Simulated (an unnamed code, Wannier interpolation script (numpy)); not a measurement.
**CuNi: Hall response under strain**

Aim: follow the Hall conductivities of CuNi as the cell is strained.

Calculated with the unnamed code; PBE, plane waves, spinors with spin–orbit coupling; Wannier interpolation.

### Step 1. The starting structure

The structure is orthorhombic, space group Cmmm (No. 65). Conventional cell: a = 2.574 Å, b = 4.122 Å, c = 4.133 Å, α = 90.00°, β = 90.00°, γ = 90.00°. Cu has 6 Cu at 2.43 to 2.57 Å and 4 Ni at 2.43 Å nearest. Ni has 6 Ni at 2.43 to 2.57 Å and 4 Cu at 2.43 Å nearest. Farther neighbours are not listed.

The cell is taken from the Materials Project. The cell comes from a database of computed structures and need not be a phase that has been made.

### Step 2. The state with spin–orbit coupling, the unnamed code

Without spin–orbit coupling the anomalous Hall conductivity of a collinear magnet vanishes, so the run uses two-component states. It also sets the energy scale for the windows of the Wannier step. With the coupling on, the direction of the moments lowers the symmetry and decides which components may be finite. A path through the zone is solved too, as a test for the model.

Starting order: parallel moments, majority spin along (0.00, 0.00, 1.00).

File input.yaml:

```yaml
crystal:
  lattice:
    - [1.287150885, -2.061245655, 0.0]
    - [1.287150885, 2.061245655, 0.0]
    - [0.0, 0.0, 4.13314932]
  atoms:
    - { symbol: Cu, position: [0.5, 0.5, 0.5] }
    - { symbol: Ni, position: [0.0, 0.0, 0.0], spin: 1.0, spin_axis: [0.0, 0.0, 1.0] }
kpoints:
  mp_grid: { grid: [9, 9, 5] }
  band_path:
    path:
      - [0.0, 0.0, 0.0]
      - [-0.5, 0.5, 0.0]
      - [-0.3474853649, 0.6525146351, 0.0]
      - [0.3474853649, 0.3474853649, 0.0]
      - [0.0, 0.0, 0.0]
      - [0.0, 0.0, 0.5]
    npoints: 15
scf:
  occupations: { method: fermi_dirac, width: 0.05 }
  n_extra_bands: 17
  max_iter: 120
hamiltonian:
  xc: pbe
  pseudopotentials: { kind: nc_fr }
magnetization:
  noncollinear: true
  spin_orbit: true
basis:
  ecutwfc: 1070.0
output:
  write_bands: true
  eigenvalues: true
checkpoint:
  write: ck
```

Launch:

```bash
> dft run input.yaml --threads 2 --pin off --max-ram 5120MiB --backend cpu --events-out ev --progress --plain --runs-dir out
```

Numbers of over 12 decimals in the logs are rounded to 6 here.

Log:

```text
Warning: basis.ecutwfc = 1070 eV is below the records' recommended 1333.357926 eV, and the density's cutoff is lower with it unless basis.ecutrho_ratio is high enough to keep the records' density cutoff: compare with a run at a higher cutoff
scf.n_extra_bands = 17 over 37 filled bands (N_el = 37.0): the run solves 54 bands
Engine: dft, aarch64-unknown-linux-gnu
Pseudopotentials: kind: nc_fr
[...]
k-point 0: bands = [... 33 lower, 17.3614, 17.7100, 17.7100, 18.2248, 18.2248, 18.4297, 18.4297, 23.5062, ... 13 higher]
  k-point 1: bands = [... 33 lower, 16.8954, 17.3269, 17.3269, 18.1993, 18.1993, 18.2972, 18.2972, 25.5178, ... 13 higher]
  k-point 2: bands = [... 33 lower, 16.8032, 17.2648, 17.2648, 17.9701, 17.9701, 18.2237, 18.2237, 29.5534, ... 13 higher]
  k-point 74: bands = [... 33 lower, 17.5990, 18.6617, 18.6617, 20.1697, 20.1697, 21.7890, 21.7890, 24.7329, ... 13 higher]
[key lines of the parts left out:]
SCF converged after 23 iterations
Magnetization: |M| = 0.0000 μB,  M = (-0.0000, +0.0000, -0.0000) μB
Free energy (F): -9722.887048 eV
Fermi energy:    18.501157 eV
```

It took 88 s on 2 threads of Arm Neoverse V2, shared host; peak memory 0.65 GiB.

This step gave:

```
Fermi energy  : 18.50 eV
magnetization : 0 μB
```

The moments are lost.

The cutoff lies under the one recommended for these potentials, to save time; total energies need not be converged at it.

### Step 3. Wannier functions

Hall sums need up to millions of k-points, far too many to solve directly. Wannier functions carry the Hamiltonian from a coarse mesh to any point. States in the frozen window are kept exactly on the mesh, and the wide outer window gives the s and p orbitals states to project on.

Trial orbitals: Cu 4s, Cu 4p, Cu 3d, Ni 4s, Ni 4p and Ni 3d (36 spinor functions). The windows are counted from the Fermi energy of the run before: outer to 48.0 eV above it, frozen to 3.0 eV.

input.yaml, the sections that differ from step 2:

```yaml
kpoints:
  mp_grid: { grid: [9, 9, 5] }
checkpoint:
  read: ck
  post_process_only: true
output:
  wannier:
    kmesh: [6, 6, 4]
    projections:
      - { species: Cu, l: s, shell: 4 }
      - { species: Cu, l: p, shell: 4 }
      - { species: Cu, l: d, shell: 3 }
      - { species: Ni, l: s, shell: 4 }
      - { species: Ni, l: p, shell: 4 }
      - { species: Ni, l: d, shell: 3 }
    seedname: w
    disentanglement: { window: [9.05, 66.5], frozen_window: [9.05, 21.5] }
# crystal, scf, hamiltonian, magnetization, basis: as in step 2
```

Log:

```text
[...]
Cu: the file doesn't list 4p, so it is added from the neutral free atom
Ni: the file doesn't list 4p, so it is added from the neutral free atom
[...]
Crystal: 2 atoms, lattice volume = 21.932 Å³
Basis set: ecut = 1070 eV, 1735 PW (Γ)
Bands: 54, of which v1, the nominal top of the filled ones, is band 37 counted from 1 (36 counted from 0)
Symmetry: 4 space group operations + 4 with time reversal
[...]
--- Band table (eV; the first three rows and the last of 75) ---
  k-point 0: bands = [... 33 lower, 17.3614, 17.7100, 17.7100, 18.2248, 18.2248, 18.4297, 18.4297, 23.5062, ... 13 higher]
  k-point 1: bands = [... 33 lower, 16.8954, 17.3269, 17.3269, 18.1993, 18.1993, 18.2972, 18.2972, 25.5178, ... 13 higher]
  k-point 2: bands = [... 33 lower, 16.8032, 17.2648, 17.2648, 17.9701, 17.9701, 18.2237, 18.2237, 29.5534, ... 13 higher]
  k-point 74: bands = [... 33 lower, 17.5990, 18.6617, 18.6617, 20.1697, 20.1697, 21.7890, 21.7890, 24.7329, ... 13 higher]
[key lines of the parts left out:]
Magnetization: |M| = 0.0000 μB,  M = (+0.0000, -0.0000, -0.0000) μB
Free energy (F): -9722.887048 eV
Fermi energy:    18.501157 eV
```

The job ended after 2.3 min (2 threads; peak memory 1.6 GiB; 4.6 min of CPU time).

The run warns that some states missed the solver's threshold; the test on the path below shows whether that reached the model.

The run wrote the overlaps, projections and energies for the next step.

### Step 4. Sums over the zone

The spin Berry curvature peaks sharply where spin–orbit coupling splits states near the Fermi energy, so the sum is repeated on finer meshes, and a temperature smooths the occupation step.

A script picks the subspace from the projections, lowers the spread by a short descent, and takes spin and orbital operators from the orthonormalised projections. Pairs of states closer than 0.02 eV are damped in the spin and orbital sums (the key broadening serves the optics alone). Meshes are rounded to multiples of the Wannier mesh, and the results are averaged over the point group, which imposes its zeros and equalities. The tops of the windows are set anew from the energies on the Wannier mesh. Vectors are given as (σ_yz, σ_zx, σ_xy). The axis is that of the majority spin, which the programs print as a positive magnetization (up less down electrons); the magnetic moment of electrons points against their spin, so papers that count along it give the other sign.

File berry.in:

```
seed = w
model = projections
fermi_energy = 18.50116
temperature = 200
threads = 2
electrons = 21
meshes = 12 12 8  30 30 20  42 42 28
reduce_mesh = true
outer_window = 9.05 66.11
frozen_window = 9.05 21.50
subspace_iterations = 15
spread_steps = 150
start = atomic
broadening = 0.05
bands_file = bands.tsv
path = 0 0 0  -0.5 0.5 0  -0.34748536 0.65251464 0  0.34748536 0.34748536 0  0 0 0  0 0 0.5
check_window = 1.5
```

Launch:

```bash
> python berry.py berry.in
```

Log:

```text
Wannier interpolation of Berry-phase quantities

 bands 92, functions 36, k-points 144 (6 6 4), neighbours 8
 states in the outer window: 52 to 74; frozen: 20 to 24
 subspace: Omega_I = 18.6136 A^2 after 15 iterations; least singular value of the projections 6.53e-02; spread descent 44 steps; share on the trial orbitals 0.9914
 total spread 30.3508 A^2
   n      centre (A)                     spread (A^2)
   1    1.2872    0.0000    2.0666     1.2217
   2    1.2872    0.0000    2.0666     1.2217
   3    1.2872    0.0000    2.0666     1.4298
   4    1.2872    0.0000    2.0666     1.4298
   5    1.2872    0.0000    2.0666     1.3854
   6    1.2872    0.0000    2.0666     1.3854
[...]
sums are averaged over 16 operations of the point group (8 with time reversal)
 Fermi level of the model for 21 electrons at 200 K: 18.4716 eV (-30 meV from the typed one)

 bands on the path within 1.5 eV of the Fermi level: miss against the run's own, r.m.s. 8.1 meV, largest 66 meV (1160 levels)
 model ready after 18 s

 anomalous Hall conductivity at the Fermi level (S/cm)
   mesh            T = 0: yz          zx          xy    |  T: yz          zx          xy       seconds   points summed
   12   12    8          0.0         0.0         0.0  |         0.0         0.0         0.0       1.5      1152
   30   30   20          0.0         0.0         0.0  |         0.0         0.0         0.0       4.8      3888
   42   42   28          0.0         0.0         0.0  |         0.0         0.0         0.0      10.7      9216
 mesh 12 12 8: spin Hall z:xy x:yz y:zx     720.8     774.5     470.5; orbital    -948.1   -2249.1   -1584.1; Nernst   0.000   0.000   0.000
 mesh 30 30 20: spin Hall z:xy x:yz y:zx    1008.6     853.1     479.1; orbital      98.1   -1754.8   -1703.2; Nernst   0.000   0.000   0.000
 mesh 42 42 28: spin Hall z:xy x:yz y:zx    1336.4     835.0     457.6; orbital     215.4   -1783.1   -1813.4; Nernst   0.000   0.000   0.000
 largest part removed by the averaging on the shifted mesh 12 12 8 (noise of model and mesh): ahc 0, shc 62, ohc 1630

 at the Fermi level, T = 200 K: states below 20.990, density of states 1.585 /eV a cell
[...]
plasma energies xx yy zz (eV):    5.547    5.397    4.667
[...]
spin Hall conductivity ((hbar/e) S/cm); rows current, columns field
   x         0.0        0.0        0.0
             0.0        0.0      835.0
             0.0     -875.7        0.0
   y         0.0        0.0     -407.2
             0.0        0.0        0.0
           457.6        0.0        0.0
   z         0.0     1336.4        0.0
         -1365.1        0.0        0.0
             0.0        0.0        0.0
 orbital (atom-centred) Hall conductivity ((hbar/e) S/cm); rows current, columns field
   x         0.0        0.0        0.0
             0.0        0.0    -1783.1
             0.0     1182.1        0.0
   y         0.0        0.0     3757.6
             0.0        0.0        0.0
         -1813.4        0.0        0.0
   z         0.0      215.4        0.0
         -1183.9        0.0        0.0
             0.0        0.0        0.0
[...]
done after 35 s
```

It took 35 s on 2 threads; peak memory 0.77 GiB; 54 s of CPU time.

Counting electrons on the dense mesh moves the Fermi energy by -30 meV from the typed one; the mesh and smearing of the self-consistent run and the miss of the model all enter. All sums of the script use the moved value.

The model follows the run's bands within 1.5 eV of the Fermi energy to 8.1 meV r.m.s. and 66 meV at worst, inside the 50 and 400 meV that were set as limits.

On the meshes from coarse to fine the spin Hall component z:xy at 200 K reads 721, 1009 and 1336 (hbar/e) S/cm. The last step changes it by about 25 %, so the sum is not converged.

T = 200 K, mesh [42, 42, 28]. Spin Hall conductivity against shift of the Fermi energy, zero at the neutral filling; values in (hbar/e) S/cm:

| shift of the Fermi energy (eV) | z:xy | x:yz | y:zx |
| --- | --- | --- | --- |
| -1.50 | -44.4 | 131 | -82.8 |
| -1.35 | -49.8 | 96.3 | -207 |
| -1.20 | -116 | -95.7 | -107 |
| -1.05 | -29.7 | 536 | 320 |
| -0.95 | -333 | 418 | 222 |
| -0.80 | 125 | -57.5 | 245 |
| -0.65 | -24.6 | 372 | 316 |
| -0.50 | 12.9 | 997 | 590 |
| -0.35 | 381 | 926 | 372 |
| -0.20 | 931 | 536 | 412 |
| -0.05 | 1294 | 732 | 482 |
| 0.00 | 1336 | 835 | 458 |
| 0.05 | 1164 | 917 | 504 |
| 0.20 | 590 | 683 | 820 |
| 0.35 | 301 | 342 | 506 |
| 0.50 | 204 | 255 | 385 |
| 0.65 | 155 | 227 | 209 |
| 0.80 | 150 | 188 | 178 |
| 0.95 | 117 | 140 | 136 |
| 1.05 | 106 | 130 | 120 |
| 1.20 | 92.1 | 109 | 103 |
| 1.35 | 96.2 | 99.1 | 99.6 |
| 1.50 | 131 | 93.7 | 115 |

### Step 5. The state with spin–orbit coupling, the unnamed code

The cell is changed (axial strain +0.020, counted from the unstrained cell), and the chain is run anew.

Starting order: parallel moments, majority spin along (0.00, 0.00, 1.00).

The cell differs from the one that the last finished run ended in (a 2.430 → 2.406 Å, b 2.430 → 2.406 Å, c 4.133 → 4.216 Å).

input.yaml, the sections that differ from step 3:

```yaml
crystal:
  lattice:
    - [1.27446929, -2.04093732, 0.0]
    - [1.27446929, 2.04093732, 0.0]
    - [0.0, 0.0, 4.21581231]
  atoms:
    - { symbol: Cu, position: [0.5, 0.5, 0.5] }
    - { symbol: Ni, position: [0.0, 0.0, 0.0], spin: 1.0, spin_axis: [0.0, 0.0, 1.0] }
kpoints:
  mp_grid: { grid: [10, 10, 5] }
  band_path:
    path:
      - [0.0, 0.0, 0.0]
      - [-0.5, 0.5, 0.0]
      - [-0.3474853655, 0.6525146345, 0.0]
      - [0.3474853655, 0.3474853655, 0.0]
      - [0.0, 0.0, 0.0]
      - [0.0, 0.0, 0.5]
    npoints: 15
output:
  write_bands: true
  eigenvalues: true
checkpoint:
  write: ck
# scf, hamiltonian, magnetization, basis: as in step 3
```

Launch:

```bash
> dft run input.yaml --threads 2 --pin off --max-ram 5120MiB --backend cpu --events-out ev --progress --plain --runs-dir out
```

Log:

```text
[...]
Crystal: 2 atoms, lattice volume = 21.932 Å³
Basis set: ecut = 1070 eV, 1743 PW (Γ)
Bands: 54, of which v1, the nominal top of the filled ones, is band 37 counted from 1 (36 counted from 0)
Symmetry: 4 space group operations + 4 with time reversal
[...]
k-points: 93 of 500 (time reversal used)
[...]
k-point 0: bands = [... 33 lower, 17.4241, 17.4507, 17.5061, 18.1281, 18.3031, 18.3631, 18.5098, 23.0633, ... 13 higher]
  k-point 1: bands = [... 33 lower, 16.8600, 17.0897, 17.4779, 18.0994, 18.1956, 18.3255, 18.4177, 24.9893, ... 13 higher]
  k-point 2: bands = [... 33 lower, 16.8596, 17.0374, 17.4311, 17.8997, 18.1308, 18.1318, 18.3694, 28.8734, ... 13 higher]
  k-point 92: bands = [... 33 lower, 17.6879, 18.5794, 18.9510, 20.8717, 20.9029, 22.8622, 22.8746, 23.7436, ... 13 higher]
[key lines of the parts left out:]
SCF converged after 18 iterations
Magnetization: |M| = 0.2394 μB,  M = (-0.0000, -0.0000, +0.2394) μB
Free energy (F): -9722.867843 eV
Fermi energy:    18.504771 eV
```

The job ended after 85 s (2 threads; peak memory 0.72 GiB; 2.8 min of CPU time).

Numbers from this step:

| Property | Result |
| --- | --- |
| Fermi energy | 18.50 eV |
| magnetization | 0.2394 μB |

The largest moment ends at 0.26 μB, far under the largest typed one.

### Step 6. The Wannier set

The Wannier step is made anew for this run.

Trial orbitals: Cu 4s, Cu 4p, Cu 3d, Ni 4s, Ni 4p and Ni 3d (36 spinor functions). The windows are counted from the Fermi energy of the run before: outer to 48.0 eV above it, frozen to 3.0 eV.

input.yaml, the sections that differ from step 5:

```yaml
kpoints:
  mp_grid: { grid: [10, 10, 5] }
checkpoint:
  read: ck
  post_process_only: true
output:
  wannier:
    kmesh: [6, 6, 3]
    projections:
      - { species: Cu, l: s, shell: 4 }
      - { species: Cu, l: p, shell: 4 }
      - { species: Cu, l: d, shell: 3 }
      - { species: Ni, l: s, shell: 4 }
      - { species: Ni, l: p, shell: 4 }
      - { species: Ni, l: d, shell: 3 }
    seedname: w
    disentanglement:
      window: [9.04, 66.5]
      frozen_window: [9.04, 21.5]
      conv_tol: 1.0e-07
      mix: 1.0
    minimise: true
    conv_tol: 1.0e-05
    max_iter: 1500
    write_tb: true
    ahc: { kmesh: [24, 24, 12], sigma_tolerance_s_per_cm: 25.0 }
# crystal, scf, hamiltonian, magnetization, basis: as in step 5
```

Log:

```text
[...]
Cu: the file doesn't list 4p, so it is added from the neutral free atom
Ni: the file doesn't list 4p, so it is added from the neutral free atom
[...]
Crystal: 2 atoms, lattice volume = 21.932 Å³
Basis set: ecut = 1070 eV, 1743 PW (Γ)
Bands: 54, of which v1, the nominal top of the filled ones, is band 37 counted from 1 (36 counted from 0)
Symmetry: 4 space group operations + 4 with time reversal
[...]
WARN: <dir> 148 periodic images of 148 elements of H(R) lie 4.88e-4 to 1.95e-3 Å beyond their element's nearest image, near the 9.77e-4 Å window within which an element is shared among its images; whether they share it moves the interpolated H(k) by 1.2e-2 eV (Frobenius norm, root mean square over the Brillouin zone); at the model's own mesh points H(k) does not change
[key lines of the parts left out:]
Magnetization: |M| = 0.2394 μB,  M = (-0.0000, -0.0000, +0.2394) μB
Free energy (F): -9722.867843 eV
Fermi energy:    18.504771 eV
```

Elapsed: 3.2 min, on 2 threads; peak memory 1.3 GiB.

This step gave:

```yaml
gauge_invariant_spread: 18.37 Å²
total_spread: 23.23 Å²
line_searches_of_the_spread: 47
subspace_iterations: 55
mean_miss_of_frozen_states_between_mesh_points: 0.007629 eV
```

The run warns that some states missed the solver's threshold; the test on the path below shows whether that reached the model.

(Continued in part 2 of 2.)

[Logs and program files are shortened in this print: banners, set-up blocks, solver, clock and traceback lines can be left out without a mark of their own.]

[Logs are printed without paths, hosts, clocks, repeated set-up lines and the standing remarks that a program may print on its own settings, such as how far it seeks lower states.]

[Hosts, paths, dates, database ids (printed as entryN), source tags and the programs' standing remarks are cut or masked in the printed files.]

[Where a cell is said to come from a database of computed structures, the database is the Materials Project.]

[Lattice constants of own cells that a recipe calls measured were typed without a cited source.]
